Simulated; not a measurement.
# Moving the knobs of a GW run on CsSnBr3 (Pm-3m)

A base run on CsSnBr3 (Pm-3m), then changed inputs.

Main program and level: unnamed code; G0W0 on PBE, plane waves, PAW.

### Step 1. Starting point

The structure is cubic, space group Pm-3m (No. 221). Conventional cell: a = 5.839 Å, b = 5.839 Å, c = 5.839 Å, α = 90.00°, β = 90.00°, γ = 90.00°. Nearest to Cs lie 12 Br at 4.13 Å. Nearest to Sn lie 6 Br at 2.92 Å. Br has 2 Sn at 2.92 Å and 4 Cs at 4.13 Å nearest. Farther neighbours and most contacts between anions are not listed.

As a file:

```cif
data_structure
_symmetry_space_group_name_H-M 'P 1'
_symmetry_Int_Tables_number 1
_cell_length_a 5.8390
_cell_length_b 5.8390
_cell_length_c 5.8390
_cell_angle_alpha 90.000
_cell_angle_beta 90.000
_cell_angle_gamma 90.000
_cell_volume 199.07
loop_
_atom_site_label
_atom_site_type_symbol
_atom_site_fract_x
_atom_site_fract_y
_atom_site_fract_z
_atom_site_occupancy
Cs1 Cs 0.00000 0.00000 0.00000 1
Sn2 Sn 0.50000 0.50000 0.50000 1
Br3 Br 0.50000 0.00000 0.50000 1
Br4 Br 0.50000 0.50000 0.00000 1
Br5 Br 0.00000 0.50000 0.50000 1
```

The cell and positions are those that the Materials Project relaxed with its own functionals (PBE, PBE+U or r2SCAN), kept fixed. Spin-orbit coupling is left out unless a step names it. The default PAW set here is soft_2. Its files were made with PBE.

### Step 2. The base run: 2×2×2 mesh, 507 empty bands, screening to 108 eV

G0W0 replaces the xc potential by the self-energy, built once from these orbitals. Only a window of levels is corrected, while the sums run over the empty bands that the input names.

input.yaml reads:

```yaml
crystal:
  lattice:
    - [5.83900561, 0.0, 0.0]
    - [0.0, 5.83900561, 0.0]
    - [0.0, 0.0, 5.83900561]
  atoms:
    - { symbol: Cs, position: [0.0, 0.0, 0.0] }
    - { symbol: Sn, position: [0.5, 0.5, 0.5] }
    - { symbol: Br, position: [0.5, 0.0, 0.5] }
    - { symbol: Br, position: [0.5, 0.5, 0.0] }
    - { symbol: Br, position: [0.0, 0.5, 0.5] }
kpoints:
  mp_grid: { grid: [2, 2, 2] }
hamiltonian:
  xc: pbe
scf:
  occupations: { method: fixed }
gw:
  n_empty_bands: 507
  ecut_chi: 108
  qp_bands: [v2, c2]
  qp_kpoints: band_edges
  screening: { model: contour_deformation }
```

Command:

```
dft run input.yaml --threads 3 --pin off --max-ram 92160MiB --backend cuda --events-out ev --progress --plain --runs-dir out --devices 1 --max-vram 13GiB  # rebuilt from the run's record
```

Numbers of over 12 decimals in the logs are rounded to 6 here.

The program printed:

```text
GPUs: using 1 of 1 available (devices: 1).
Engine: dft, x86_64-unknown-linux-gnu
Pseudopotentials: kind: paw
Pseudopotential: Cs, paw, valence charge 9, recommended cutoff 420 eV (normal), Cs.paw
Pseudopotential: Sn, paw, valence charge 14, recommended cutoff 420 eV (normal), Sn.paw
Pseudopotential: Br, paw, valence charge 7, recommended cutoff 420 eV (normal), Br.paw
Functional definition: PBE
  parameter kappa = 0.804
  parameter beta = 0.066725
  exchange = pbe_x(kappa = kappa, mu = beta*pi^2/3)
  correlation = pbe_c(beta = beta)
concurrent solve slots: 2 of 3 are kept, ahead of what memory takes: no pass of the eigensolver takes more rounds on 2
device memory: the entry about to start is reckoned to put 1.3 GiB on a device that reports 45.8 GiB free (of which the cap on the GPU budget leaves the run 13.0 GiB)
GPU FFT provider: cuFFT
GPU libraries: cuBLAS 13.8.2, cuFFT 12.4.0, cuSOLVER 12.3.4
Crystal: 5 atoms, lattice volume = 199.075 Å³
Basis set: ecut = 420 eV, 3887 PW (Γ)
Bands: 27, of which v1, the nominal top of the filled ones, is band 22 counted from 1 (21 counted from 0)
Symmetry: 48 space group operations
Space group: Pm-3m (ITA 221), of the structure as read, at distance tolerance 5.8e-5 Å
k-points: 4 of 8
Non-local potential: Cs, projectors of the file, l = 0: 3, l = 1: 2, l = 2: 2, l = 3: 2
Non-local potential: Sn, projectors of the file, l = 0: 2, l = 1: 2, l = 2: 2, l = 3: 2
Non-local potential: Br, projectors of the file, l = 0: 2, l = 1: 2, l = 2: 2
PAW form: soft (Blöchl's): semilocal exchange-correlation on the pseudo side does not see the compensation charge
PAW one-centre angular grid: Cs, 194 points (default); XC on 64 Gauss nodes
PAW one-centre angular grid: Sn, 590 points (default); XC on 64 Gauss nodes
PAW one-centre angular grid: Br, 110 points (default); XC on 64 Gauss nodes
Initial density: superposition of atomic densities (neutral atoms: chi_scale 0, normalization atom), corrected by the library's trained network
Initial wavefunctions: pseudopotential atomic-orbital guess
GPU buffer pool allocated for 64000 grid points (all kernels)
GPU transforms: local potential and band sums: pruned to the plane-wave sphere, on 40×40×40
Functional: x = pbe(κ = 0.804, μ = 0.219515), c = pbe(β = 0.066725)
SCF iter   1: F=—  HF=-20049.931921 eV  |F-HF|=—  |Δ(HF+E_count)|=         —  Δρ=5.43e-3  dr2=8.54e-2  ethr=1.77e-3  ⟨swp⟩=5.8  Hψ=455  notcnv=0  defer=10
preconditioner: auto → Resta (q_TF=auto, 2.121 Å⁻¹)  ε∞=3.7  [insulator: Δε(μ)=0.518 eV  Ē_g=8.169 eV  n_scr=26 (ndim 8)  ℏωp=13.4 eV  f_vac=0.047  ε∞_Penn≈3.7]
SCF iter   2: F=—  HF=-20049.912298 eV  |F-HF|=—  |Δ(HF+E_count)|=   1.96e-2  Δρ=2.66e-3  dr2=2.01e-2  ethr=1.94e-4  ⟨swp⟩=2.0  Hψ=159  notcnv=0  defer=10
[...]
NSCF: frozen V_eff on 4 k-points
G₀W₀ screening: q 1/4
[... further progress lines ...]
SCF converged after 7 iterations
Free energy (F): -20049.907329 eV
Harris-Foulkes:  -20049.907329 eV  (|F-HF|=2.61e-8)
Internal energy: -20049.907329 eV  (E = F + TS)
E sigma→0 (E₀):  -20049.907329 eV
Fermi energy:    4.531513 eV
--- Per-component energies (eV) ---
  E_band       = -288.235919
  E_kinetic    = 729.044218
  E_local      = -2535.693294  (includes V_loc(G=0)·N_el)
  E_nonlocal   = 207.768850
  E_hartree    = 1123.175727
  E_xc         = -1352.980868
  E_vxc        = -535.580785  (∫ρ·V_xc dr)
  E_paw        = -15936.412185  (= ΣΔE_a)
  E_vpaw       = -400.126522  (= ΣTr[D̂ρ^β])
  E_aug_tail   = -0.000002  (compensation charges beyond the density's cutoff)
  E_ewald      = -2284.809775
  E_smearing   = -0.000000  (= −TS)
  E_closure    = 0.000000  (closes the sum)
  Σ components = -20049.907329   (vs F -20049.907329, Δ=0.00e0)
--- Band table (eV) ---
  k-point 0: bands = [... 18 lower, 1.6064, 1.7387, 1.7387, 1.7387, 6.8117, 7.8553, 7.8553, 8.4846, ... 1 higher]
  k-point 1: bands = [... 18 lower, 1.4704, 1.6205, 1.6205, 2.5727, 5.9526, 8.2552, 8.8638, 8.8638, ... 1 higher]
  k-point 2: bands = [... 18 lower, 1.3463, 1.3463, 2.0969, 3.5726, 5.4995, 5.4995, 8.4477, 8.9583, ... 1 higher]
  k-point 3: bands = [... 18 lower, 2.1095, 2.1095, 2.1095, 4.5315, 4.9726, 4.9726, 4.9726, 8.2901, ... 1 higher]
--- G₀W₀: contour deformation, 8 samples at zero and on the imaginary axis and 1 off it, 8 q-points, 507 empty bands' worth ---
  eigenvalues of the whole cell's RPA ε∞ on this k-mesh (on a slab, of 1 + 4πα/V) = 160.2475, 160.2475, 160.2475; static W/v taken at q = 0 is 0.006240
  bands read: the sum over 529 bands ends inside a degenerate multiplet in 3 slots, whose members it reads at an even weight; the widest, k=0: bands 529 to 531 (counted from 1) at 1/3 each
  gw.qp_kpoints: band_edges: 4 of 4 stored k-points solved, in 1 pass; an edge of the gap read off the rows below is read off those points alone
    ik  band        ε_KS         Σx   Σc(E_QP)       V_xc       Z   E_QP_lin       E_QP  E_QP is
     0    21      1.7387   -19.2961     3.0638   -15.4435  0.7055     0.9094     0.9499  root
     0    22      1.7387   -19.2961     3.0638   -15.4435  0.7055     0.9094     0.9499  root
     0    23      6.8117    -3.6852    -3.6939    -7.2850  0.7771     6.7179     6.7176  root
     0    24      7.8553    -3.3913    -3.6829    -7.0871  0.7761     7.8683     7.8682  root
     1    21      1.6205   -18.9934     3.1161   -15.0625  0.7037     0.7600     0.8057  root
     1    22      2.5727   -19.1947     2.1517   -16.4457  0.7171     1.9557     1.9754  root
     1    23      5.9526    -8.5957    -4.0851   -12.9044  0.7334     6.1784     6.1761  root
     1    24      8.2552    -4.6934    -3.8005    -8.5579  0.7681     8.3194     8.3192  root
[...]
3    21      2.1095   -19.6317     3.0390   -15.7897  0.7099     1.2643     1.3065  root
     3    22      4.5315   -19.0362     1.2678   -17.3135  0.7318     4.0677     4.0765  root
     3    23      4.9726    -7.5022    -3.8901   -11.5379  0.7450     5.1190     5.1182  root
     3    24      4.9726    -7.5022    -3.8901   -11.5379  0.7450     5.1190     5.1182  root
```

Run time: 8.7 s. Hardware: 1 × NVIDIA H100 80GB HBM3 (shared by 6 runs) with 3 threads of AMD EPYC 7R13 (Zen 3), shared host; peak memory 1.5 GiB; 12 s of CPU time.

The column dr2 measures how far the density is from self-consistency, as an energy; F and HF (Harris–Foulkes) agree once it is small.

Numbers from this step:

```yaml
bands_summed: 529
rpa_eps_infinity_on_this_mesh_eigenvalues: 160.2, 160.2, 160.2
plane_waves_in_the_screening_matrix: 485
q_points_in_the_mesh: 8
g0w0_gap_on_the_mesh: 1.042 eV
k_of_the_valence_top: -0.5, -0.5, -0.5
k_of_the_conduction_bottom: -0.5, -0.5, -0.5
starting_gap_on_the_mesh: 0.4411 eV
z_at_the_valence_top: 0.7318
z_at_the_conduction_bottom: 0.7450
least_direct_g0w0_gap_on_the_computed_points: 1.042 eV
```

The gap on the mesh goes from 0.44 eV to 1.04 eV, a correction of +0.60 eV. Between the two edge states, bare exchange in place of the xc potential would open the gap by 5.76 eV, and correlation takes back 5.16 eV.

### Step 3. Variant: larger pair-density box

input.yaml: that of step 2 with these lines changed.

```diff
@@ -18,4 +18,4 @@
 gw:
-  n_empty_bands: 507
-  ecut_chi: 108
+  n_empty_bands: 452
+  ecut_chi: 100
   qp_bands: [v2, c2]
@@ -23 +23,2 @@
   screening: { model: contour_deformation }
+  ecutfock_ratio: 2
```

The program printed:

```text
GPUs: using 1 of 1 available (devices: 1).
[...]
GPU FFT provider: cuFFT
GPU libraries: cuBLAS 13.8.2, cuFFT 12.4.0, cuSOLVER 12.3.4
Crystal: 5 atoms, lattice volume = 199.075 Å³
Basis set: ecut = 420 eV, 3887 PW (Γ)
Bands: 27, of which v1, the nominal top of the filled ones, is band 22 counted from 1 (21 counted from 0)
[... 1 set-up line as in the run before ...]
[...]
k-points: 4 of 8
[...]
GPU buffer pool allocated for 64000 grid points (all kernels)
[...]
SCF iter   1: F=—  HF=-20049.931921 eV  |F-HF|=—  |Δ(HF+E_count)|=         —  Δρ=5.43e-3  dr2=8.54e-2  ethr=1.77e-3  ⟨swp⟩=5.8  Hψ=455  notcnv=0  defer=10
[...]
SCF iter   7: F=-20049.907329 eV  HF=-20049.907329 eV  |F-HF|=2.61e-8  |Δ(HF+E_count)|=   4.06e-7  Δρ=2.61e-6  dr2=1.74e-8  ethr=2.27e-10  ⟨swp⟩=11.2  Hψ=482  notcnv=0
SCF 1 converged in 7 iterations: F = -20049.907329 eV  dr2 = 1.74e-8
[...]
NSCF: frozen V_eff on 4 k-points
[...]
G₀W₀ screening: q 1/4
[... further progress lines ...]
SCF converged after 7 iterations
Free energy (F): -20049.907329 eV
[...]
Internal energy: -20049.907329 eV  (E = F + TS)
E sigma→0 (E₀):  -20049.907329 eV
Fermi energy:    4.531513 eV
[...]
--- Band table (eV) ---
  k-point 0: bands = [... 18 lower, 1.6064, 1.7387, 1.7387, 1.7387, 6.8117, 7.8553, 7.8553, 8.4846, ... 1 higher]
  k-point 1: bands = [... 18 lower, 1.4704, 1.6205, 1.6205, 2.5727, 5.9526, 8.2552, 8.8638, 8.8638, ... 1 higher]
  k-point 2: bands = [... 18 lower, 1.3463, 1.3463, 2.0969, 3.5726, 5.4995, 5.4995, 8.4477, 8.9583, ... 1 higher]
  k-point 3: bands = [... 18 lower, 2.1095, 2.1095, 2.1095, 4.5315, 4.9726, 4.9726, 4.9726, 8.2901, ... 1 higher]
[...]
0    21      1.7387   -19.2961     3.0895   -15.4435  0.7058     0.9385     0.9756  root
     0    22      1.7387   -19.2961     3.0895   -15.4435  0.7058     0.9385     0.9756  root
     0    23      6.8117    -3.6852    -3.6852    -7.2850  0.7771     6.7265     6.7261  root
     0    24      7.8553    -3.3913    -3.6734    -7.0871  0.7761     7.8777     7.8777  root
     1    21      1.6205   -18.9934     3.1407   -15.0625  0.7040     0.7880     0.8303  root
     1    22      2.5727   -19.1947     2.1808   -16.4457  0.7174     1.9871     2.0046  root
     1    23      5.9526    -8.5957    -4.0635   -12.9044  0.7336     6.2005     6.1977  root
     1    24      8.2552    -4.6934    -3.7878    -8.5579  0.7682     8.3321     8.3319  root
[...]
3    21      2.1095   -19.6317     3.0658   -15.7897  0.7101     1.2946     1.3333  root
     3    22      4.5315   -19.0362     1.3017   -17.3135  0.7321     4.1027     4.1104  root
     3    23      4.9726    -7.5022    -3.8721   -11.5379  0.7451     5.1373     5.1362  root
     3    24      4.9726    -7.5022    -3.8721   -11.5379  0.7451     5.1373     5.1362  root
```

Run time: 5.8 s. Hardware: 1 × NVIDIA H100 80GB HBM3 (shared by 6 runs) with 3 threads; peak memory 1.4 GiB.

The G0W0 gap on the mesh is 1.026 eV.

Against the base:

```
              setting  base  variant
          empty bands   507      452
screening cutoff (eV)   108      100
       ecutfock ratio     -        2
```

```
                                    quantity  variant   base
                    starting gap on the mesh    0.441  0.441
                        G0W0 gap on the mesh    1.026  1.042
least direct G0W0 gap on the computed points    1.026  1.042
                        Z at the valence top    0.732  0.732
                  Z at the conduction bottom    0.745  0.745
```

### Step 4. Variant: wider window of levels

input.yaml: that of step 3 with these lines changed.

```diff
@@ -20,5 +20,4 @@
   ecut_chi: 100
-  qp_bands: [v2, c2]
-  qp_kpoints: band_edges
+  qp_bands: [v6, c6]
+  qp_kpoints: [[0, 0, 0]]
   screening: { model: contour_deformation }
-  ecutfock_ratio: 2
```

The program printed:

```text
GPUs: using 1 of 1 available (devices: 1).
[...]
GPU FFT provider: cuFFT
GPU libraries: cuBLAS 13.8.2, cuFFT 12.4.0, cuSOLVER 12.3.4
Crystal: 5 atoms, lattice volume = 199.075 Å³
Basis set: ecut = 420 eV, 3887 PW (Γ)
Bands: 27, of which v1, the nominal top of the filled ones, is band 22 counted from 1 (21 counted from 0)
[... 1 set-up line as in the run before ...]
[...]
k-points: 4 of 8
[...]
GPU buffer pool allocated for 64000 grid points (all kernels)
[...]
SCF iter   1: F=—  HF=-20049.931921 eV  |F-HF|=—  |Δ(HF+E_count)|=         —  Δρ=5.43e-3  dr2=8.54e-2  ethr=1.77e-3  ⟨swp⟩=5.8  Hψ=455  notcnv=0  defer=10
[...]
SCF iter   7: F=-20049.907329 eV  HF=-20049.907329 eV  |F-HF|=2.61e-8  |Δ(HF+E_count)|=   4.06e-7  Δρ=2.61e-6  dr2=1.74e-8  ethr=2.27e-10  ⟨swp⟩=11.2  Hψ=482  notcnv=0
SCF 1 converged in 7 iterations: F = -20049.907329 eV  dr2 = 1.74e-8
[...]
G₀W₀ screening: q 1/4
[... further progress lines ...]
SCF converged after 7 iterations
Free energy (F): -20049.907329 eV
[...]
Internal energy: -20049.907329 eV  (E = F + TS)
E sigma→0 (E₀):  -20049.907329 eV
Fermi energy:    4.531513 eV
[...]
--- Band table (eV) ---
  k-point 0: bands = [... 18 lower, 1.6064, 1.7387, 1.7387, 1.7387, 6.8117, 7.8553, 7.8553, 8.4846, ... 1 higher]
  k-point 1: bands = [... 18 lower, 1.4704, 1.6205, 1.6205, 2.5727, 5.9526, 8.2552, 8.8638, 8.8638, ... 1 higher]
  k-point 2: bands = [... 18 lower, 1.3463, 1.3463, 2.0969, 3.5726, 5.4995, 5.4995, 8.4477, 8.9583, ... 1 higher]
  k-point 3: bands = [... 18 lower, 2.1095, 2.1095, 2.1095, 4.5315, 4.9726, 4.9726, 4.9726, 8.2901, ... 1 higher]
[...]
0    17      1.6064   -19.0277     3.2144   -14.9903  0.7042     0.7355     0.7834  root
     0    18      1.6064   -19.0277     3.2144   -14.9903  0.7042     0.7355     0.7834  root
     0    19      1.6064   -19.0277     3.2144   -14.9903  0.7042     0.7355     0.7834  root
     0    20      1.7387   -19.2961     3.0895   -15.4435  0.7058     0.9385     0.9756  root
     0    21      1.7387   -19.2961     3.0895   -15.4435  0.7058     0.9385     0.9756  root
     0    22      1.7387   -19.2961     3.0895   -15.4435  0.7058     0.9385     0.9756  root
     0    23      6.8117    -3.6852    -3.6852    -7.2850  0.7771     6.7265     6.7261  root
     0    24      7.8553    -3.3913    -3.6734    -7.0871  0.7761     7.8777     7.8777  root
     0    25      7.8553    -3.3913    -3.6734    -7.0871  0.7761     7.8777     7.8777  root
     0    26      8.4846    -4.1297    -3.9170    -8.1764  0.7643     8.6150     8.6143  root
     0    27      8.4846    -4.1297    -3.9170    -8.1764  0.7643     8.6150     8.6143  root
     0    28      8.4846    -4.1297    -3.9170    -8.1764  0.7643     8.6150     8.6143  root
```

Run time: 7.3 s. Hardware: 1 × NVIDIA H100 80GB HBM3 (shared by 6 runs) with 3 threads; peak memory 1.3 GiB.

Absolute levels on the run's own zero. QP, by row:

```
k index  band  KS (eV)  Sigma_x (eV)  Sigma_c (eV)  Vxc (eV)       Z  QP linearised (eV)  QP (eV)  source  doubts
      0    17    1.606        -19.03         3.214    -14.99  0.7042              0.7355   0.7834    root        
      0    18    1.606        -19.03         3.214    -14.99  0.7042              0.7355   0.7834    root        
      0    19    1.606        -19.03         3.214    -14.99  0.7042              0.7355   0.7834    root        
      0    20    1.739         -19.3          3.09    -15.44  0.7058              0.9385   0.9756    root        
      0    21    1.739         -19.3          3.09    -15.44  0.7058              0.9385   0.9756    root        
      0    22    1.739         -19.3          3.09    -15.44  0.7058              0.9385   0.9756    root        
      0    23    6.812        -3.685        -3.685    -7.285  0.7771               6.726    6.726    root        
      0    24    7.855        -3.391        -3.673    -7.087  0.7761               7.878    7.878    root        
      0    25    7.855        -3.391        -3.673    -7.087  0.7761               7.878    7.878    root        
      0    26    8.485         -4.13        -3.917    -8.176  0.7643               8.615    8.614    root        
      0    27    8.485         -4.13        -3.917    -8.176  0.7643               8.615    8.614    root        
      0    28    8.485         -4.13        -3.917    -8.176  0.7643               8.615    8.614    root
```

Against the base:

```
              setting        base      variant
          empty bands         507          452
screening cutoff (eV)         108          100
         levels asked    v2 to c2     v6 to c6
         points asked  band edges  [[0, 0, 0]]
```

### Step 5. Summary of results

```yaml
base: 1.04 eV, 8.7 s
larger_pair_density_box: 1.03 eV, 5.8 s
wider_window_of_levels: direct gap at the listed points 5.75 eV, 7.3 s
```

**Reading.** Larger pair-density box: the gap moves by −0.02 eV. The variant differs from the base in empty bands, screening cutoff and ecutfock ratio together, so the change can't be laid to one of them. Wider window of levels: only the listed points were computed; the least direct gap there is 5.75 eV, with empty bands, screening cutoff, levels asked and points asked changed against the base. All runs here use a coarse mesh and modest cutoffs; they test settings and are not final values. The 2×2×2 mesh is coarse for this cell (its supercell is 12 Å along the shortest edge). The RPA ε∞ on it, from the PBE start, is 160.25; such meshes misread the long-range screening, most where the gap is narrow. This is the ideal cubic cell; many perovskites, halides above all, are cubic only on average, and local tilts or off-centring can widen the gap. On this mesh the RPA ε∞ passes 90, more than nearly any semiconductor shows; a coarse mesh does this where one point with a narrow direct gap carries much weight. The screening is then too strong, and the G0W0 gap should not be taken as the material's. The many-body steps are scalar-relativistic: spin-orbit coupling is not in them.

[Paths, hosts, dates, memory and timing lines, banners, echoed tables and standing remarks are left out of the program output.]

[Logs are printed without paths, hosts, clocks, repeated set-up lines and the standing remarks that a program may print on its own settings, such as how far it seeks lower states.]

[Runs of the session that timed out or met a known fault of the program may be left out.]

[Cells called generated may have been cut or substituted from an entry of the Crystallography Open Database or the Materials Project.]

[Hosts, paths, dates, database ids (printed as entryN), source tags and the programs' standing remarks are cut or masked in the printed files.]
